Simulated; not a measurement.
# One crystal, many levels of theory: Cd5B3O9F (Cm), part 2 of 2

Wanted: a ladder of band gaps for Cd5B3O9F (Cm), cheapest first.

Density functionals, hybrids and G0W0, plane waves, PAW. Known limits of the many-body steps: not at the basis limit; d shell near the gap, gap tends to lie low; no spin-orbit coupling; coarse k mesh.

So far. Step 4 (r2SCAN on the 4×4×8 mesh): The gap stands +0.49 eV against PBE, and the valence top moves to (-0.500, -0.500, 0.375). Step 5 (HSE06 on the 2×2×4 mesh): The gap stands +1.62 eV against PBE, and the valence top moves to (-0.500, -0.500, 0.250).

In doubt: masses and optical values from hybrid runs of this build are listed as unsure (step 7), which bears on the screening that GW takes from such a start.

### 6. G0W0@PBE, 2×2×4 mesh, 1098 empty bands, screening to 170 eV, PAW set soft_1 files

G0W0 replaces the xc potential by the self-energy, built once from these orbitals. Only a window of levels is corrected, while the sums run over the empty bands that the input names. This step takes PAW set soft_1 files.

This step: G0W0 on PBE, plane waves, PAW; PAW set soft_1.

input.yaml

```yaml
crystal:
  lattice:
    - [4.0285, -7.983, 0.0]
    - [4.0285, 7.983, 0.0]
    - [-0.6021197902, 0.0, 3.3940036473]
  atoms:
    - { symbol: Cd, position: [0.2462962727, 0.2462962727, 0.7899811322] }
    - { symbol: Cd, position: [0.9724298757, 0.7350402179, 0.0744799693] }
    - { symbol: Cd, position: [0.7350402179, 0.9724298757, 0.0744799693] }
    - { symbol: Cd, position: [0.6518400433, 0.2985555541, 0.4174582514] }
    - { symbol: Cd, position: [0.2985555541, 0.6518400433, 0.4174582514] }
    - { symbol: B, position: [0.9595232564, 0.3532987672, 0.8339259883] }
    - { symbol: B, position: [0.3532987672, 0.9595232564, 0.8339259883] }
    - { symbol: B, position: [0.5970488156, 0.5970488156, 0.4660324346] }
    - { symbol: O, position: [0.8957514981, 0.4406553772, 0.0302231762] }
    - { symbol: O, position: [0.4406553772, 0.8957514981, 0.0302231762] }
    - { symbol: O, position: [0.7586236526, 0.6079587451, 0.5121223716] }
    - { symbol: O, position: [0.6079587451, 0.7586236526, 0.5121223716] }
    - { symbol: O, position: [0.1508703834, 0.4397995868, 0.8504555134] }
    - { symbol: O, position: [0.4397995868, 0.1508703834, 0.8504555134] }
    - { symbol: O, position: [0.4245597349, 0.4245597349, 0.371582259] }
    - { symbol: O, position: [0.8258058128, 0.1739893998, 0.6271527944] }
    - { symbol: O, position: [0.1739893998, 0.8258058128, 0.6271527944] }
    - { symbol: F, position: [0.0403730065, 0.0403730065, 0.1848680449] }
kpoints:
  mp_grid: { grid: [2, 2, 4] }
hamiltonian:
  xc: pbe
  pseudopotentials: { kind: paw, paw: { folder: soft_1 } }
scf:
  occupations: { method: fixed }
gw:
  n_empty_bands: 1098
  ecut_chi: 170.0
  qp_bands: [v4, c4]
  qp_kpoints: band_edges
  screening: { model: contour_deformation }
```

Command:

```console
$ dft run input.yaml --threads 2 --pin off --max-ram 92160MiB --backend cuda --events-out ev --progress --plain --runs-dir out --devices 1 --max-vram 13GiB
```

Numbers of over 12 decimals in the logs are rounded to 6 here.

Output:

```text
GPUs: using 1 of 1 available (devices: 1).
[...]
GPU FFT provider: cuFFT
GPU libraries: cuBLAS 13.8.2, cuFFT 12.4.0, cuSOLVER 12.3.4
Crystal: 18 atoms, lattice volume = 218.299 Å³
Basis set: ecut = 420 eV, 4281 PW (Γ)
Bands: 103, of which v1, the nominal top of the filled ones, is band 85 counted from 1 (84 counted from 0)
Symmetry: 2 space group operations
[...]
k-points: 9 of 16 (time reversal used)
[...]
0    89     13.2459   -12.3235    -4.0425   -17.3385  0.7986    14.2312    14.2185  root
[...]
8    86     12.8930    -9.0911    -4.5114   -14.5085  0.8191    13.8086    13.7990  root
     8    87     13.6587   -10.8603    -4.4966   -16.3336  0.8061    14.6482    14.6354  root
     8    88     13.7289    -9.8403    -4.6707   -15.4554  0.8086    14.6857    14.6733  root
     8    89     13.9855   -11.1229    -4.3878   -16.5421  0.8012    15.0330    15.0168  root
[key lines of the parts left out:]
SCF converged after 13 iterations
Free energy (F): -47662.141379 eV
Fermi energy:    8.191277 eV
```

Wall time 97 s (1 × NVIDIA H100 80GB HBM3 (shared by 6 runs) with 2 threads of AMD EPYC 7R13 (Zen 3), shared host); peak memory 3.9 GiB.

Numbers from this step:

| Item | Value |
| --- | --- |
| bands summed | 1183 |
| RPA ε∞ on this mesh (eigenvalues) | 3.396, 3.646, 3.770 |
| plane waves in the screening matrix | 1101 |
| G0W0 gap on the mesh | 3.256 eV |
| k of the valence top | -0.5, -0.5, 0.25 |
| k of the conduction bottom | 0, 0, 0 |
| starting gap on the mesh | 1.746 eV |
| least direct G0W0 gap on the computed points | 3.324 eV |

The gap on the mesh goes from 1.75 eV to 3.26 eV, a correction of +1.51 eV. Between the two edge states, bare exchange in place of the xc potential would open the gap by 9.63 eV, and correlation takes back 8.12 eV.

### 7. G0W0@HSE06, 2×2×4 mesh, 1098 empty bands, screening to 170 eV, PAW set soft_1 files

One-shot GW remembers its start. Another functional's orbitals and levels show by how much.

This step: G0W0 on HSE06, plane waves, PAW; PAW set soft_1.

input.yaml: that of step 6 with these lines changed.

```diff
@@ -27,3 +27,3 @@
 hamiltonian:
-  xc: pbe
+  xc: hse06
   pseudopotentials: { kind: paw, paw: { folder: soft_1 } }
```

Output:

```text
GPUs: using 1 of 1 available (devices: 1).
[...]
GPU FFT provider: cuFFT
GPU libraries: cuBLAS 13.8.2, cuFFT 12.4.0, cuSOLVER 12.3.4
Crystal: 18 atoms, lattice volume = 218.299 Å³
Basis set: ecut = 420 eV, 4281 PW (Γ)
Bands: 103, of which v1, the nominal top of the filled ones, is band 85 counted from 1 (84 counted from 0)
Symmetry: 2 space group operations
[...]
k-points: 9 of 16 (time reversal used)
[...]
0    88     13.8351    -8.9067    -3.8903   -13.3969  0.8509    14.4375    14.4349  root
     0    89     13.8908   -11.3629    -3.8637   -15.9820  0.8382    14.6503    14.6461  root
[...]
8    86     13.5916    -8.4477    -4.2450   -13.3455  0.8531    14.2472    14.2444  root
     8    87     14.3978   -10.0637    -4.2525   -15.0180  0.8437    15.1032    15.0996  root
     8    88     14.4758    -9.1061    -4.3924   -14.1591  0.8456    15.1396    15.1364  root
     8    89     14.7062   -10.1470    -4.0748   -14.9763  0.8410    15.4651    15.4607  root
[key lines of the parts left out:]
Free energy (F): -47679.540322 eV
Fermi energy:    7.018120 eV
```

Wall time 4.4 min (1 × NVIDIA H100 80GB HBM3 (shared by 6 runs) with 2 threads); peak memory 4.1 GiB; 5.5 min of CPU time.

Numbers from this step:

```
bands summed                                 : 1183
RPA ε∞ on this mesh (eigenvalues)            : 2.801, 2.905, 2.991
plane waves in the screening matrix          : 1101
G0W0 gap on the mesh                         : 4.135 eV
k of the valence top                         : -0.5, -0.5, 0.25
k of the conduction bottom                   : 0, 0, 0
starting gap on the mesh                     : 3.356 eV
least direct G0W0 gap on the computed points : 4.206 eV
```

Against the run with 2×2×4 mesh, 1098 empty bands, screening to 170 eV, PAW set soft_1 files on PBE, the gap moves by +0.88 eV, while the start moved by +1.61 eV.

### 8. Gap and cost by level

Times are wall times on 1 × NVIDIA H100 80GB HBM3 (shared by 6 runs) with 2 threads of AMD EPYC 7R13 (Zen 3), shared host, good to a factor of about two. G0W0 rows are gaps on the mesh, lowered by the amount that the mesh misses the start's edges, a rough step that assumes the same correction there, and left as they are where G0W0 moved an edge. Each GW time includes its own self-consistent start, and the row with a band path holds that path's cost.

| level | mesh | empty bands, cutoff | gap (eV) | least direct gap (eV) | time |
| --- | --- | --- | --- | --- | --- |
| PBE | 4×4×8 | - | 1.73 | 1.80 | 25 s |
| PBE+SOC | 4×4×8 | - | 1.73 | 1.80 | 20 s |
| r2SCAN | 4×4×8 | - | 2.22 | 2.29 | 26 s |
| HSE06 | 2×2×4 | - | 3.36 | 3.41 | 60 s |
| G0W0@PBE | 2×2×4 | 1098, 170 eV | 3.24 | - | 97 s |
| G0W0@HSE06 | 2×2×4 | 1098, 170 eV | 4.14 | - | 4.4 min |

### 9. Outcome

| Item | Value |
| --- | --- |
| PBE | 1.73 eV |
| PBE+SOC | 1.73 eV |
| r2SCAN | 2.22 eV |
| HSE06 | 3.36 eV |
| G0W0@PBE | 3.24 eV (1183 bands) |
| G0W0@HSE06 | 4.14 eV (1183 bands) |
| how G0W0 is read | gap on the mesh, lowered by the amount that the mesh misses the start's edges, a rough step that assumes the same correction there |
| known limits | not at the basis limit; d shell near the gap, gap tends to lie low; no spin-orbit coupling; coarse k mesh |

**Reading.** The lowest rung within 0.25 eV of G0W0@PBE is HSE06 (3.36 eV), though that yardstick moves with the start of G0W0. Of the functionals, HSE06 lies nearest G0W0@PBE (+0.11 eV). The G0W0 values span 0.89 eV over their starting points, which themselves span 1.62 eV. Spin-orbit coupling changes the PBE gap by −0.004 eV; only rows marked SOC hold it. Bands and cutoff are finite, so the gap is not at the basis limit. The miss can reach some tenths of an eV and take either sign; the mesh is an error of its own. The 2×2×4 mesh is coarse for this cell (its supercell is 14 Å along the shortest edge). The RPA ε∞ on it, from the PBE start, is 3.40, 3.65 and 3.77; such meshes misread the long-range screening, most where the gap is narrow. A d shell, filled or nearly so, lies near the gap. One-shot GW converges very slowly in bands there, not always from below, and on a semilocal start the gap tends to come out low; starts rich in exact exchange can overshoot instead.

[Paths, hosts, dates, memory and timing lines, banners, echoed tables and standing remarks are left out of the program output.]

[Logs are printed without paths, hosts, clocks, repeated set-up lines and the standing remarks that a program may print on its own settings, such as how far it seeks lower states.]

[Runs of the session that timed out or met a known fault of the program may be left out.]

[Cells called generated may have been cut or substituted from an entry of the Crystallography Open Database or the Materials Project.]

[Hosts, paths, dates, database ids (printed as entryN), source tags and the programs' standing remarks are cut or masked in the printed files.]
